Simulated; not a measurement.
**How many bands does the GW gap of LiBH4 (Ama2) need?**

How do accuracy and time trade against each other in G0W0 on LiBH4 (Ama2)?

Main program and level: unnamed code; G0W0 on PBE, plane waves, PAW.

### 1. The starting structure

It takes space group Ama2 (No. 40, orthorhombic). Conventional cell: a = 6.395 Å, b = 5.632 Å, c = 5.579 Å, α = 90.00°, β = 90.00°, γ = 90.00°. Li has 8 H at 2.04 to 2.24 Å and 4 B at 2.52 to 2.58 Å nearest. B has 4 H at 1.22 to 1.23 Å and 4 Li at 2.52 to 2.58 Å nearest. H has 1 B at 1.23 Å and 3 H at 1.98 to 2.03 Å and 1 Li at 2.09 Å nearest. H has 1 B at 1.22 Å nearest. Nearest to H lie 1 B at 1.22 Å and 4 H at 1.92 to 2.06 Å and 2 Li at 2.04 Å. Farther neighbours are not listed.

The cell and positions are those that the Materials Project relaxed with its own functionals (PBE, PBE+U or r2SCAN), kept fixed. The default PAW set here is soft_2. Its files were made with PBE.

### 2. 68 empty bands, screening to 45 eV

G0W0 replaces the xc potential by the self-energy, built once from these orbitals. Only a window of levels is corrected, while the sums run over the empty bands that the input names.

input.yaml

```yaml
crystal:
  lattice:
    - [6.395167, 0.0, 0.0]
    - [0.0, 2.815843, 2.789496]
    - [0.0, -2.815843, 2.789496]
  atoms:
    - { symbol: Li, position: [0.5, 0.005481, 0.005481] }
    - { symbol: Li, position: [0.0, 0.005481, 0.005481] }
    - { symbol: B, position: [0.75, 0.514749, 0.981264] }
    - { symbol: B, position: [0.25, 0.981264, 0.514749] }
    - { symbol: H, position: [0.594836, 0.52733, 0.163225] }
    - { symbol: H, position: [0.405164, 0.163225, 0.52733] }
    - { symbol: H, position: [0.905164, 0.52733, 0.163225] }
    - { symbol: H, position: [0.094836, 0.163225, 0.52733] }
    - { symbol: H, position: [0.75, 0.738911, 0.773245] }
    - { symbol: H, position: [0.25, 0.773245, 0.738911] }
    - { symbol: H, position: [0.75, 0.256414, 0.810946] }
    - { symbol: H, position: [0.25, 0.810946, 0.256414] }
kpoints:
  mp_grid: { grid: [2, 4, 4] }
hamiltonian:
  xc: pbe
scf:
  occupations: { method: fixed }
gw:
  n_empty_bands: 68
  ecut_chi: 45
  qp_bands: [v4, c4]
  qp_kpoints: band_edges
  screening: { model: contour_deformation }
```

The run is started by

```
$ dft run input.yaml --threads 3 --pin off --max-ram 64512MiB --backend cuda --events-out ev --progress --plain --runs-dir out --devices 1 --max-vram 24GiB  # rebuilt from the run's record
```

Numbers of over 12 decimals in the logs are rounded to 6 here.

Log:

```text
GPUs: using 1 of 1 available (devices: 1).
Engine: dft, x86_64-unknown-linux-gnu
Pseudopotentials: kind: paw
Pseudopotential: Li, paw, valence charge 3, recommended cutoff 420 eV (normal), Li.paw
Pseudopotential: B, paw, valence charge 3, recommended cutoff 420 eV (normal), B.paw
Pseudopotential: H, paw, valence charge 1, recommended cutoff 420 eV (normal), H.paw
Functional definition: PBE
  parameter kappa = 0.804
  parameter beta = 0.066725
  exchange = pbe_x(kappa = kappa, mu = beta*pi^2/3)
  correlation = pbe_c(beta = beta)
device memory: the entry about to start is reckoned to put 0.7 GiB on a device that reports 66.6 GiB free (of which the cap on the GPU budget leaves the run 24.0 GiB)
GPU FFT provider: cuFFT
GPU libraries: cuBLAS 13.8.2, cuFFT 12.4.0, cuSOLVER 12.3.4
Crystal: 12 atoms, lattice volume = 100.465 Å³
Basis set: ecut = 420 eV, 1981 PW (Γ)
Bands: 22, of which v1, the nominal top of the filled ones, is band 10 counted from 1 (9 counted from 0)
Symmetry: 4 space group operations
Space group: Ama2 (ITA 40), of the structure as read, at distance tolerance 4.6e-5 Å
k-points: 14 of 32 (time reversal used)
Non-local potential: Li, projectors of the file, l = 0: 3, l = 1: 2, l = 2: 1
Non-local potential: B, projectors of the file, l = 0: 2, l = 1: 2, l = 2: 1
Non-local potential: H, projectors of the file, l = 0: 2, l = 1: 1
PAW form: soft (Blöchl's): semilocal exchange-correlation on the pseudo side does not see the compensation charge
PAW one-centre angular grid: Li, 110 points (default); XC on 64 Gauss nodes
PAW one-centre angular grid: B, 110 points (default); XC on 64 Gauss nodes
PAW one-centre angular grid: H, 110 points (default); XC on 64 Gauss nodes
Initial density: superposition of atomic densities (neutral atoms: chi_scale 0, normalization atom), corrected by the library's trained network
Initial wavefunctions: pseudopotential atomic-orbital guess
GPU buffer pool allocated for 32805 grid points (all kernels)
GPU transforms: local potential and band sums: pruned to the plane-wave sphere, on 45×27×27
Functional: x = pbe(κ = 0.804, μ = 0.219515), c = pbe(β = 0.066725)
SCF iter   1: F=—  HF=-851.973997 eV  |F-HF|=—  |Δ(HF+E_count)|=         —  Δρ=1.08e-3  dr2=7.92e-4  ethr=1.77e-3  ⟨swp⟩=4.6  Hψ=1343  notcnv=0  defer=129
preconditioner: auto → none  [insulator: Δε(μ)=5.425 eV  Ē_g=12.750 eV  n_scr=16 (ndim 8)  ℏωp=14.8 eV  f_vac=0.017  ε∞_Penn≈2.4]
SCF iter   2: F=—  HF=-851.974473 eV  |F-HF|=—  |Δ(HF+E_count)|=   4.76e-4  Δρ=4.89e-4  dr2=1.44e-4  ethr=3.96e-6  ⟨swp⟩=3.0  Hψ=588  notcnv=0  defer=140
SCF iter   3: F=—  HF=-851.974729 eV  |F-HF|=—  |Δ(HF+E_count)|=   2.56e-4  Δρ=1.27e-4  dr2=1.54e-5  ethr=7.20e-7  ⟨swp⟩=2.0  Hψ=392  notcnv=0  defer=140
SCF iter   4: F=—  HF=-851.974742 eV  |F-HF|=—  |Δ(HF+E_count)|=   1.25e-5  Δρ=2.18e-5  dr2=2.81e-7  ethr=7.68e-8  ⟨swp⟩=2.0  Hψ=364  notcnv=0  defer=57
iter 5 did not close the SCF: its close was put off for the readings that it lacked (scf_convergence_deferred on its scf_iter line)
SCF iter   5: F=-851.974743 eV  HF=-851.974743 eV  |F-HF|=4.42e-8  |Δ(HF+E_count)|=   9.00e-7  Δρ=4.57e-6  dr2=1.21e-8  ethr=1.41e-9  ⟨swp⟩=2.0  Hψ=364  notcnv=0  defer=63
SCF iter   6: F=-851.974743 eV  HF=-851.974743 eV  |F-HF|=1.07e-9  |Δ(HF+E_count)|=   4.92e-8  Δρ=7.25e-7  dr2=3.76e-10  ethr=6.06e-11  ⟨swp⟩=6.4  Hψ=1622  notcnv=0
SCF 1 converged in 6 iterations: F = -851.974743 eV  dr2 = 3.76e-10
  greatest PAW one-centre occupation: 1.000 electrons in one spin orbital (limit 2), on the Li atom at site 1 (counted from 0), in its partial waves of l = 0
device memory: the entry about to start is reckoned to put 0.8 GiB on a device that reports 63.7 GiB free (of which the cap on the GPU budget leaves the run 24.0 GiB)
NSCF: frozen V_eff on 14 k-points, pencils in batches of 32, up to order 88
the band table was solved once the SCF had ended and its energy, with any forces and stress, was formed, with the checks that follow a solve (1397 applications of the Hamiltonian). They found nothing against the state; the energy, forces and stress were not computed again (output.eigenvalues in the input reference)
device memory: the entry about to start is reckoned to put 2.3 GiB on a device that reports 63.1 GiB free (of which the cap on the GPU budget leaves the run 24.0 GiB)
NSCF: frozen V_eff on 14 k-points
G₀W₀ screening: q 1/14
[... further progress lines ...]
device memory: the entry about to start is reckoned to put 0.3 GiB on a device that reports 62.2 GiB free (of which the cap on the GPU budget leaves the run 24.0 GiB)
NSCF: frozen V_eff on 1 k-points
device memory: the entry about to start is reckoned to put 0.3 GiB on a device that reports 62.2 GiB free (of which the cap on the GPU budget leaves the run 24.0 GiB)
NSCF: frozen V_eff on 1 k-points
SCF converged after 6 iterations
Free energy (F): -851.974743 eV
Harris-Foulkes:  -851.974743 eV  (|F-HF|=1.07e-9)
Internal energy: -851.974743 eV  (E = F + TS)
E sigma→0 (E₀):  -851.974743 eV
Fermi energy:    -2.101070 eV
--- Per-component energies (eV) ---
  E_band       = -255.042980
  E_kinetic    = 254.976171
  E_local      = -568.654131  (includes V_loc(G=0)·N_el)
  E_nonlocal   = -30.750375
  E_hartree    = 162.384006
  E_xc         = -159.406924
  E_vxc        = -198.724404  (∫ρ·V_xc dr)
  E_paw        = -203.947533  (= ΣΔE_a)
  E_vpaw       = -36.647926  (= ΣTr[D̂ρ^β])
  E_aug_tail   = -0.010420  (compensation charges beyond the density's cutoff)
  E_ewald      = -306.565537
  E_smearing   = -0.000000  (= −TS)
  E_closure    = -0.000000  (closes the sum)
  Σ components = -851.974743   (vs F -851.974743, Δ=0.00e0)
--- Band table (eV; the first three rows and the last of 14) ---
  k-point 0: bands = [... 6 lower, -2.9118, -2.3305, -2.2564, -2.1805, 4.2108, 5.2121, 6.4673, 6.6497, ... 8 higher]
  k-point 1: bands = [... 6 lower, -3.1987, -2.5932, -2.5786, -2.1011, 4.8290, 5.9316, 6.3737, 7.0679, ... 8 higher]
  k-point 2: bands = [... 6 lower, -3.6539, -3.0313, -2.3852, -2.1128, 5.6223, 6.2153, 6.3263, 6.4707, ... 8 higher]
  k-point 13: bands = [... 6 lower, -3.5633, -3.5633, -3.0311, -3.0311, 4.1153, 4.1153, 6.6772, 6.6772, ... 8 higher]
--- G₀W₀: contour deformation, 5 samples at zero and on the imaginary axis and 1 off it, 32 q-points, 68 empty bands' worth ---
  eigenvalues of the whole cell's RPA ε∞ on this k-mesh (on a slab, of 1 + 4πα/V) = 2.4437, 2.4645, 2.4702; static W/v taken at q = 0 is 0.406888
  gw.qp_kpoints: band_edges: 11 of 14 stored k-points solved, in 1 pass; an edge of the gap read off the rows below is read off those points alone
    valence top: of the k-points left out ik 4 came nearest to being solved in a further pass, in band 10 (counted from 1, as in the quasiparticle table): it holds the edge there only if its correction is more favourable than any solved in that band by at least 0.509 eV; those differ by 0.189 eV
    conduction bottom: of the k-points left out ik 4 came nearest to being solved in a further pass, in band 11 (counted from 1, as in the quasiparticle table): it holds the edge there only if its correction is more favourable than any solved in that band by at least 0.795 eV; those differ by 0.286 eV
    ik  band        ε_KS         Σx   Σc(E_QP)       V_xc       Z   E_QP_lin       E_QP  E_QP is
     0     7     -2.9118   -16.9894     2.9050   -12.5489  0.8069    -4.4745    -4.4472  root
     0     8     -2.3305   -17.1758     2.7317   -13.0101  0.8130    -3.7859    -3.7644  root
     0     9     -2.2564   -17.1484     2.7031   -13.0458  0.8139    -3.6758    -3.6559  root
     0    10     -2.1805   -17.0884     2.6826   -13.0147  0.8141    -3.5912    -3.5715  root
     0    11      4.2108    -3.8435    -3.0803    -7.9814  0.8489     5.2772     5.2683  root
     0    12      5.2121    -4.8624    -3.3302    -9.3235  0.8389     6.3545     6.3430  root
     0    13      6.4673    -3.8837    -3.3078    -8.4711  0.8445     7.7616     7.7468  root
     0    14      6.6497    -3.5191    -3.4043    -8.3622  0.8435     8.1079     8.0884  root
     1     7     -3.1987   -16.9678     2.9438   -12.4621  0.8049    -4.7897    -4.7606  root
     1     8     -2.5932   -16.9682     2.7552   -12.7251  0.8115    -4.1049    -4.0810  root
     1     9     -2.5786   -16.9205     2.7555   -12.6970  0.8110    -4.0698    -4.0466  root
     1    10     -2.1011   -17.2190     2.6894   -13.1594  0.8140    -3.4901    -3.4712  root
     1    11      4.8290    -3.8625    -3.1136    -8.0397  0.8475     5.9020     5.8926  root
     1    12      5.9316    -4.6401    -3.3723    -9.2218  0.8364     7.1551     7.1410  root
     1    13      6.3737    -3.7566    -3.3065    -8.3840  0.8438     7.7106     7.6945  root
     1    14      7.0679    -4.0967    -3.3821    -8.8186  0.8373     8.4266     8.4076  root
     2     7     -3.6539   -16.4620     2.9743   -11.7989  0.8033    -5.3792    -5.3427  root
     2     8     -3.0313   -16.6737     2.7903   -12.3047  0.8089    -4.6387    -4.6100  root
     2     9     -2.3852   -17.1689     2.7757   -12.9572  0.8116    -3.8430    -3.8211  root
     2    10     -2.1128   -17.1744     2.6777   -13.1291  0.8140    -3.4993    -3.4804  root
     2    11      5.6223    -3.7155    -3.1512    -7.9719  0.8464     6.7384     6.7275  root
     2    12      6.2153    -4.2778    -3.2182    -8.7977  0.8421     7.5325     7.5170  root
     2    13      6.3263    -3.8579    -3.2925    -8.4075  0.8394     7.5994     7.5834  root
     2    14      6.4707    -4.2801    -3.4414    -9.1005  0.8361     7.8688     7.8496  root
[...]
13     7     -3.5633   -16.5920     3.0077   -11.9179  0.8021    -5.2652    -5.2296  root
    13     8     -3.5633   -16.5920     3.0077   -11.9179  0.8021    -5.2652    -5.2296  root
    13     9     -3.0311   -16.5430     2.7753   -12.2114  0.8091    -4.6149    -4.5873  root
    13    10     -3.0311   -16.5430     2.7753   -12.2114  0.8091    -4.6149    -4.5873  root
    13    11      4.1153    -3.7332    -2.9497    -7.6560  0.8505     5.0958     5.0883  root
    13    12      4.1153    -3.7332    -2.9497    -7.6560  0.8505     5.0958     5.0883  root
    13    13      6.6772    -3.6199    -3.2769    -8.0945  0.8430     7.8884     7.8749  root
    13    14      6.6772    -3.6199    -3.2769    -8.0945  0.8430     7.8884     7.8749  root
```

The job ended after 9.1 s (1 × NVIDIA H100 80GB HBM3 (shared by 3 runs) with 3 threads of AMD EPYC 7R13 (Zen 3), shared host; peak memory 1.1 GiB; 11 s of CPU time).

The column dr2 measures how far the density is from self-consistency, as an energy; F and HF (Harris–Foulkes) agree once it is small.

Numbers from this step:

* bands summed: 78
* RPA ε∞ on this mesh (eigenvalues): 2.444, 2.465, 2.470
* plane waves in the screening matrix: 67
* q-points in the mesh: 32
* G0W0 gap on the mesh: 7.652 eV
* k of the valence top: 0, 0, 0.25
* k of the conduction bottom: 0, -0.5, -0.5
* starting gap on the mesh: 5.416 eV
* Z at the valence top: 0.8140
* Z at the conduction bottom: 0.8544
* least direct G0W0 gap on the computed points: 8.611 eV

The gap on the mesh goes from 5.42 eV to 7.65 eV, a correction of +2.24 eV. Between the two edge states, bare exchange in place of the xc potential would open the gap by 7.85 eV, and correlation takes back 5.62 eV.

### 3. 194 empty bands, screening to 90 eV

Bands and screening cutoff are moved together, since each hides the error of the other.

input.yaml: that of step 2 with these lines changed.

```diff
@@ -25,4 +25,4 @@
 gw:
-  n_empty_bands: 68
-  ecut_chi: 45
+  n_empty_bands: 194
+  ecut_chi: 90
   qp_bands: [v4, c4]
```

Log:

```text
GPUs: using 1 of 1 available (devices: 1).
[...]
GPU FFT provider: cuFFT
GPU libraries: cuBLAS 13.8.2, cuFFT 12.4.0, cuSOLVER 12.3.4
Crystal: 12 atoms, lattice volume = 100.465 Å³
Basis set: ecut = 420 eV, 1981 PW (Γ)
Bands: 22, of which v1, the nominal top of the filled ones, is band 10 counted from 1 (9 counted from 0)
Symmetry: 4 space group operations
[...]
k-points: 14 of 32 (time reversal used)
[...]
GPU buffer pool allocated for 32805 grid points (all kernels)
[...]
SCF iter   1: F=—  HF=-851.973997 eV  |F-HF|=—  |Δ(HF+E_count)|=         —  Δρ=1.08e-3  dr2=7.92e-4  ethr=1.77e-3  ⟨swp⟩=4.6  Hψ=1343  notcnv=0  defer=129
[...]
SCF iter   6: F=-851.974743 eV  HF=-851.974743 eV  |F-HF|=1.07e-9  |Δ(HF+E_count)|=   4.92e-8  Δρ=7.25e-7  dr2=3.76e-10  ethr=6.06e-11  ⟨swp⟩=6.4  Hψ=1622  notcnv=0
SCF 1 converged in 6 iterations: F = -851.974743 eV  dr2 = 3.76e-10
[...]
NSCF: frozen V_eff on 14 k-points, pencils in batches of 32, up to order 88
[...]
NSCF: frozen V_eff on 14 k-points
G₀W₀ screening: q 1/14
[... further progress lines ...]
[...]
SCF converged after 6 iterations
Free energy (F): -851.974743 eV
[...]
Internal energy: -851.974743 eV  (E = F + TS)
E sigma→0 (E₀):  -851.974743 eV
Fermi energy:    -2.101070 eV
[...]
--- Band table (eV; the first three rows and the last of 14) ---
  k-point 0: bands = [... 6 lower, -2.9118, -2.3305, -2.2564, -2.1805, 4.2108, 5.2121, 6.4673, 6.6497, ... 8 higher]
  k-point 1: bands = [... 6 lower, -3.1987, -2.5932, -2.5786, -2.1011, 4.8290, 5.9316, 6.3737, 7.0679, ... 8 higher]
  k-point 2: bands = [... 6 lower, -3.6539, -3.0313, -2.3852, -2.1128, 5.6223, 6.2153, 6.3263, 6.4707, ... 8 higher]
  k-point 13: bands = [... 6 lower, -3.5633, -3.5633, -3.0311, -3.0311, 4.1153, 4.1153, 6.6772, 6.6772, ... 8 higher]
[...]
0     7     -2.9118   -16.9894     2.5733   -12.5489  0.7985    -4.8205    -4.7790  root
     0     8     -2.3305   -17.1758     2.3643   -13.0101  0.8041    -4.1666    -4.1319  root
     0     9     -2.2564   -17.1484     2.3360   -13.0458  0.8049    -4.0556    -4.0230  root
     0    10     -2.1805   -17.0884     2.3143   -13.0147  0.8052    -3.9721    -3.9399  root
     0    11      4.2108    -3.8435    -3.2351    -7.9814  0.8481     5.1197     5.1135  root
     0    12      5.2121    -4.8624    -3.4848    -9.3235  0.8377     6.1966     6.1884  root
     0    13      6.4673    -3.8837    -3.5039    -8.4711  0.8434     7.5610     7.5508  root
     0    14      6.6497    -3.5191    -3.6034    -8.3622  0.8426     7.9033     7.8894  root
[...]
13    11      4.1153    -3.7332    -3.1040    -7.6560  0.8491     4.9392     4.9341  root
    13    12      4.1153    -3.7332    -3.1040    -7.6560  0.8491     4.9392     4.9341  root
    13    13      6.6772    -3.6199    -3.4668    -8.0945  0.8413     7.6942     7.6850  root
    13    14      6.6772    -3.6199    -3.4668    -8.0945  0.8413     7.6942     7.6850  root
```

The job ended after 12 s (1 × NVIDIA H100 80GB HBM3 (shared by 3 runs) with 3 threads; peak memory 1.2 GiB).

This step gave:

```
bands summed                                 : 204
RPA ε∞ on this mesh (eigenvalues)            : 2.410, 2.415, 2.417
plane waves in the screening matrix          : 189
q-points in the mesh                         : 32
G0W0 gap on the mesh                         : 7.911 eV
k of the valence top                         : 0, 0, 0.25
k of the conduction bottom                   : 0, -0.5, -0.5
starting gap on the mesh                     : 5.416 eV
Z at the valence top                         : 0.8049
Z at the conduction bottom                   : 0.8540
least direct G0W0 gap on the computed points : 8.824 eV
```

Against the run with 2×4×4 mesh, 68 empty bands, screening to 45 eV, the gap moves by +0.26 eV.

### 4. 419 empty bands, screening to 150 eV

input.yaml: that of step 3 with these lines changed.

```diff
@@ -25,4 +25,4 @@
 gw:
-  n_empty_bands: 194
-  ecut_chi: 90
+  n_empty_bands: 419
+  ecut_chi: 150.0
   qp_bands: [v4, c4]
```

Log:

```text
GPUs: using 1 of 1 available (devices: 1).
[...]
GPU FFT provider: cuFFT
GPU libraries: cuBLAS 13.8.2, cuFFT 12.4.0, cuSOLVER 12.3.4
Crystal: 12 atoms, lattice volume = 100.465 Å³
Basis set: ecut = 420 eV, 1981 PW (Γ)
Bands: 22, of which v1, the nominal top of the filled ones, is band 10 counted from 1 (9 counted from 0)
Symmetry: 4 space group operations
[...]
k-points: 14 of 32 (time reversal used)
[...]
0    14      6.6497    -3.5191    -3.6738    -8.3622  0.8424     7.8312     7.8190  root
[...]
13    11      4.1153    -3.7332    -3.1770    -7.6560  0.8485     4.8653     4.8611  root
    13    12      4.1153    -3.7332    -3.1770    -7.6560  0.8485     4.8653     4.8611  root
    13    13      6.6772    -3.6199    -3.5536    -8.0945  0.8407     7.6058     7.5982  root
    13    14      6.6772    -3.6199    -3.5536    -8.0945  0.8407     7.6058     7.5982  root
[key lines of the parts left out:]
SCF converged after 6 iterations
Free energy (F): -851.974743 eV
Fermi energy:    -2.101070 eV
```

The job ended after 12 s (1 × NVIDIA H100 80GB HBM3 (shared by 3 runs) with 3 threads; peak memory 1.6 GiB; 16 s of CPU time).

Numbers from this step:

- bands summed: 429
- RPA ε∞ on this mesh (eigenvalues): 2.405, 2.410, 2.411
- plane waves in the screening matrix: 409
- G0W0 gap on the mesh: 8.097 eV
- k of the valence top: 0, 0, 0.25
- k of the conduction bottom: 0, -0.5, -0.5
- starting gap on the mesh: 5.416 eV
- least direct G0W0 gap on the computed points: 8.982 eV

Against the run with 2×4×4 mesh, 194 empty bands, screening to 90 eV, the gap moves by +0.19 eV.

[end of part 1 of 2]

[Paths, hosts, dates, memory and timing lines, banners, echoed tables and standing remarks are left out of the program output.]

[Logs are printed without paths, hosts, clocks, repeated set-up lines and the standing remarks that a program may print on its own settings, such as how far it seeks lower states.]

[Runs of the session that timed out or met a known fault of the program may be left out.]

[Cells called generated may have been cut or substituted from an entry of the Crystallography Open Database or the Materials Project.]

[Hosts, paths, dates, database ids (printed as entryN), source tags and the programs' standing remarks are cut or masked in the printed files.]
